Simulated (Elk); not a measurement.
# Dielectric function and optical constants of AlP

Wanted: where AlP starts to absorb, how strongly, and its refractive index. The cell comes from an older database entry, whose edges can differ from later determinations, mostly by under a per cent.

Method: DFT, PBE, all-electron APW+lo, Dirac cores, scalar-relativistic bands, independent-particle optical response without local fields, in Elk 11.2.3 (patched build).

The database entry behind the starting cell differs from later determinations by our own check (0.1 to 0.3 % short, probably kX units), so it need not match the best structure at ambient conditions.

### 1. The starting structure

The structure is cubic, space group F-43m (No. 216). Conventional cell: a = 5.451 Å, b = 5.451 Å, c = 5.451 Å, α = 90.00°, β = 90.00°, γ = 90.00°. Nearest to P lie 4 Al at 2.36 Å. Nearest to Al lie 4 P at 2.36 Å. Farther neighbours are not listed.

As a file:

```cif
data_structure
_symmetry_space_group_name_H-M 'F-43m'
_symmetry_Int_Tables_number 216
_cell_length_a 5.4510
_cell_length_b 5.4510
_cell_length_c 5.4510
_cell_angle_alpha 90.000
_cell_angle_beta 90.000
_cell_angle_gamma 90.000
_cell_volume 161.97
loop_
_atom_site_label
_atom_site_type_symbol
_atom_site_symmetry_multiplicity
_atom_site_Wyckoff_symbol
_atom_site_fract_x
_atom_site_fract_y
_atom_site_fract_z
_atom_site_occupancy
P1 P 4 c 0.25000 0.25000 0.25000 1
Al1 Al 4 a 0.00000 0.00000 0.00000 1
```

### 2. Ground state

First the ground state: is it a metal or has it a gap?

This step: DFT, PBE, all-electron APW+lo, Dirac cores, scalar-relativistic bands, ground state (Elk 11.2.3 (patched build)).

Input file elk.in:

```
tasks
  0
  120

xctype
  20

nempty
  12

lorbcnd
  .true.

rgkmax
  7.0

swidth
  0.0018375

maxscl
  100

epsengy
  1e-05

sppath
  './'

avec
  0.000000000000 5.150448552668 5.150448552668
  5.150448552668 0.000000000000 5.150448552668
  5.150448552668 5.150448552668 0.000000000000

atoms
  2
  'P.in'
  1
  0.750000000000 0.750000000000 0.750000000000   0.000 0.000 0.000
  'Al.in'
  1
  0.000000000000 0.000000000000 0.000000000000   0.000 0.000 0.000

ngridk
  11 11 11
```

On the command line:

```console
$ OMP_NUM_THREADS=4 elk
```

Numbers of over 12 decimals in the logs are rounded to 6 here.

Log:

```text
┌─────────────────────────┐
│ Elk code version 11.2.3 │
└─────────────────────────┘

All units are atomic (Hartree, Bohr, etc.)

┌─────────────────────────────────────────────────┐
│ Ground-state run starting from atomic densities │
└─────────────────────────────────────────────────┘

Lattice vectors :
   0.000000000       5.150448553       5.150448553
   5.150448553       0.000000000       5.150448553
   5.150448553       5.150448553       0.000000000

Reciprocal lattice vectors :
 -0.6099648645      0.6099648645      0.6099648645
  0.6099648645     -0.6099648645      0.6099648645
  0.6099648645      0.6099648645     -0.6099648645

Unit cell volume      :    273.2531366
Brillouin zone volume :   0.9077671220

Muffin-tin inner radius fraction :   0.1000000000E-01

Nuclei treated as point charges

Species : 1 (P)
 parameters loaded from : P.in
 name : phosphorus
 nuclear charge    :   -15.00000000
 electronic charge :    15.00000000
 atomic mass :    56461.71230
 muffin-tin radius :    2.200000000
 number of radial points in muffin-tin :    793
 inner part over the whole radius :   0.9987340520E-02
 number on inner part of muffin-tin    :    554
 approximate nuclear radius :   0.6081821256E-04
 number of mesh points to nuclear radius :    248
 atomic positions (lattice), magnetic fields (Cartesian) :
  1 :   0.00000000  0.00000000  0.00000000    0.00000000  0.00000000  0.00000000

Species : 2 (Al)
 parameters loaded from : Al.in
 name : aluminium
 nuclear charge    :   -13.00000000
 electronic charge :    13.00000000
 atomic mass :    49184.33496
 muffin-tin radius :    2.200000000
 number of radial points in muffin-tin :    793
 inner part over the whole radius :   0.9821194981E-02
 number on inner part of muffin-tin    :    552
 approximate nuclear radius :   0.5839653600E-04
 number of mesh points to nuclear radius :    244
 atomic positions (lattice), magnetic fields (Cartesian) :
  1 :   0.25000000  0.25000000  0.25000000    0.00000000  0.00000000  0.00000000

Total number of atoms per unit cell :    2
Total muffin-tin volume :    89.20447620
 ratio of muffin-tin to unit cell volume :   0.3264536221

Spin treatment :
 spin-unpolarised

Number of Bravais lattice symmetries :   48
Number of crystal symmetries         :   24
Crystal has no inversion symmetry
Complex Hermitian eigensolver will be used

k-point grid :     11    11    11
k-point offset :    0.000000000       0.000000000       0.000000000
k-point set is reduced with full crystal symmetry group
Total number of k-points :       91

Muffin-tin radius times maximum |G+k| :    7.000000000
 using average radius
Maximum |G+k| for APW functions       :    3.181818182
Maximum (1/2)|G+k|²                   :    5.061983471
Maximum |G| for potential and density :    12.00000000
Constant for pseudocharge density :    7
 order of it for each species :   14  14
 order of it for pair densities of each species (exact exchange by exxq0 0: 14) :   10  10
Radial integration step length :    1

G-vector grid sizes :     28    28    28
Number of G-vectors :     7943

Maximum angular momentum used for
 APW functions            :    8
 outer part of muffin-tin :    6
 inner part of muffin-tin :    2

Total nuclear charge    :   -28.00000000
Total core charge       :    14.00000000
Total valence charge    :    14.00000000
Total excess charge     :    0.000000000
Total electronic charge :    28.00000000

Effective Wigner radius, rₛ :    1.325682444

Number of empty states         :     24
Total number of valence states :     32
Total number of core states    :     14

Conduction state local-orbitals added automatically
Third-order local-orbitals added for an l without core states : F
Total number of local-orbitals :    110

Exchange-correlation functional :     20     0     0
 Perdew-Burke-Ernzerhof, Phys. Rev. Lett. 77, 3865 (1996)
 gradient requirement :    1
 generalised gradient approximation (GGA)

Smearing type :    3
 Fermi-Dirac
Smearing width :   0.1837500000E-02
Effective electronic temperature (K) :    580.2366081

Mixing type :    3
 Broyden mixing, J. Phys. A: Math. Gen. 17, L317 (1984)

Kohn-Sham potential initialised from atomic data

┌──────────────────────────────┐
│ Self-consistent loop started │
└──────────────────────────────┘

┌─────────────────┐
│ Loop number : 1 │
└─────────────────┘

Energies :
 Fermi                       :     0.87844652672205E-01
 sum of occupied eigenvalues :     -322.64707892141
 electron kinetic            :      587.18528486676
 core electron kinetic       :      515.59124527424
 Coulomb                     :     -1130.5080852212
 Coulomb potential           :     -852.36857375452
 nuclear-nuclear             :     -102.86437493341
 electron-nuclear            :     -1204.9879566817
 Hartree                     :      177.34424639393
 Madelung                    :     -704.32379834392
 xc potential                :     -57.463790033646
 exchange                    :     -40.855681083214
 correlation                 :     -1.085304
 electron entropic           :    -0.38813730074408E-11
 total energy                :     -585.26378530717

Density of states at Fermi energy :   0.5448855898E-07
 (states/Hartree/unit cell)

Estimated indirect band gap :   0.8468476559E-01
 from k-point 1 to k-point 46
Estimated direct band gap   :   0.1370848160
 at k-point 1

Charges :
 core                        :    14.00000000
 valence                     :    14.00000000
 interstitial                :    3.102440909
 muffin-tins (core leakage)
  species : 1 (P)
   atom 1                    :    13.68888883     (  0.3129892620E-03)
  species : 2 (Al)
   atom 1                    :    11.20867026     (  0.4884488655E-03)
 total in muffin-tins        :    24.89755909
 total calculated charge     :    27.99902001
 total charge                :    28.00000000
 error                       :   0.9799919702E-03

┌─────────────────┐
│ Loop number : 2 │
└─────────────────┘

Energies :
 Fermi                       :     0.88966208676220E-01
 sum of occupied eigenvalues :     -322.61539605475
 electron kinetic            :      586.40951856533
 core electron kinetic       :      515.07193911064
 Coulomb                     :     -1130.4961851863
 Coulomb potential           :     -852.37068995091
 nuclear-nuclear             :     -102.86437493341
 electron-nuclear            :     -1204.9618110781
 Hartree                     :      177.33000082518
 Madelung                    :     -704.31084021086
 xc potential                :     -56.654224669177
 exchange                    :     -40.854361407308
 correlation                 :     -1.085345
 electron entropic           :    -0.38812688140899E-11
 total energy                :     -586.02637273670

Density of states at Fermi energy :   0.5449274504E-07
 (states/Hartree/unit cell)

Estimated indirect band gap :   0.8428903628E-01
 from k-point 1 to k-point 46
Estimated direct band gap   :   0.1368727568
 at k-point 1

Charges :
 core                        :    14.00000000
 valence                     :    14.00000000
 interstitial                :    3.104404386
 muffin-tins (core leakage)
  species : 1 (P)
   atom 1                    :    13.68541107     (  0.3132237331E-03)
  species : 2 (Al)
   atom 1                    :    11.21018454     (  0.4882246523E-03)
 total in muffin-tins        :    24.89559561
 total calculated charge     :    27.99902060
 total charge                :    28.00000000
 error                       :   0.9793995412E-03

RMS change in Kohn-Sham potential (target) :   0.7380291705     (  0.1000000000E-05)
Absolute change in total energy (target)   :   0.7625874295     (  0.1000000000E-04)

[... 12 loops left out ...]

┌──────────────────┐
│ Loop number : 15 │
└──────────────────┘

Energies :
 Fermi                       :     0.189604
 sum of occupied eigenvalues :     -319.81899389990
 electron kinetic            :      586.72109509748
 core electron kinetic       :      515.32731688336
 Coulomb                     :     -1129.8189836404
 Coulomb potential           :     -852.46471271439
 nuclear-nuclear             :     -102.86437493341
 electron-nuclear            :     -1203.4964059685
 Hartree                     :      176.54179726155
 Madelung                    :     -703.58662728318
 xc potential                :     -54.075376282999
 exchange                    :     -40.780543156476
 correlation                 :     -1.088050
 electron entropic           :    -0.64235655327255E-10
 total energy                :     -584.96648144282

Density of states at Fermi energy :   0.1056261481E-05
 (states/Hartree/unit cell)

Estimated indirect band gap :   0.5994082587E-01
 from k-point 1 to k-point 46
Estimated direct band gap   :   0.1229023371
 at k-point 1

Charges :
 core                        :    14.00000000
 valence                     :    14.00000000
 interstitial                :    3.219515562
 muffin-tins (core leakage)
  species : 1 (P)
   atom 1                    :    13.49551023     (  0.3187587191E-03)
  species : 2 (Al)
   atom 1                    :    11.28497421     (  0.4737277362E-03)
 total in muffin-tins        :    24.78048444
 total calculated charge     :    27.99906421
 total charge                :    28.00000000
 error                       :   0.9357948151E-03

RMS change in Kohn-Sham potential (target) :   0.4694433384E-07 (  0.1000000000E-05)
Absolute change in total energy (target)   :   0.4401942874E-05 (  0.1000000000E-04)

Convergence targets achieved

┌──────────────────┐
│ Loop number : 16 │
└──────────────────┘

Energies :
 Fermi                       :     0.189604
 sum of occupied eigenvalues :     -319.81899368914
 electron kinetic            :      586.72109529259
 core electron kinetic       :      515.32731696720
 Coulomb                     :     -1129.8189835729
 Coulomb potential           :     -852.46471263622
 nuclear-nuclear             :     -102.86437493341
 electron-nuclear            :     -1203.4964059024
 Hartree                     :      176.54179726292
 Madelung                    :     -703.58662725477
 xc potential                :     -54.075376345513
 exchange                    :     -40.780543153358
 correlation                 :     -1.088050
 electron entropic           :    -0.64235719361540E-10
 total energy                :     -584.96648117709

Density of states at Fermi energy :   0.1056262589E-05
 (states/Hartree/unit cell)

Estimated indirect band gap :   0.5994082209E-01
 from k-point 1 to k-point 46
Estimated direct band gap   :   0.1229023333
 at k-point 1

Charges :
 core                        :    14.00000000
 valence                     :    14.00000000
 interstitial                :    3.219515549
 muffin-tins (core leakage)
  species : 1 (P)
   atom 1                    :    13.49551023     (  0.3187587204E-03)
  species : 2 (Al)
   atom 1                    :    11.28497422     (  0.4737277317E-03)
 total in muffin-tins        :    24.78048445
 total calculated charge     :    27.99906421
 total charge                :    28.00000000
 error                       :   0.9357947924E-03

┌──────────────────────────────┐
│ Self-consistent loop stopped │
└──────────────────────────────┘

Warning : core states of species 1 leak from the muffin-tin :   0.3187587204E-03

Warning : core states of species 2 leak from the muffin-tin :   0.4737277317E-03

Wrote STATE.OUT
```

Run time: 13 s. Hardware: 4 threads of Arm Neoverse V2, shared host; peak memory 0.09 GiB; 47 s of CPU time.

This step gave:

* total energy: -585.0 Ha
* Fermi energy: 5.159 eV
* DOS at the Fermi level: 3.88e-8 states/eV/cell
* gap on the k-mesh: 1.631 eV
* direct gap on the mesh: 3.344 eV

There is a gap, 1.63 eV on this mesh (points off the mesh can give less), so no carriers' term is needed.

(Part 1 of 2 ends here.)

[Machine, clock and banner lines and Python warnings are left out of the logs.]

[Logs are printed without paths, hosts, clocks, repeated set-up lines and the standing remarks that a program may print on its own settings, such as how far it seeks lower states.]

[Hosts, paths, dates, database ids (printed as entryN), source tags and the programs' standing remarks are cut or masked in the printed files.]
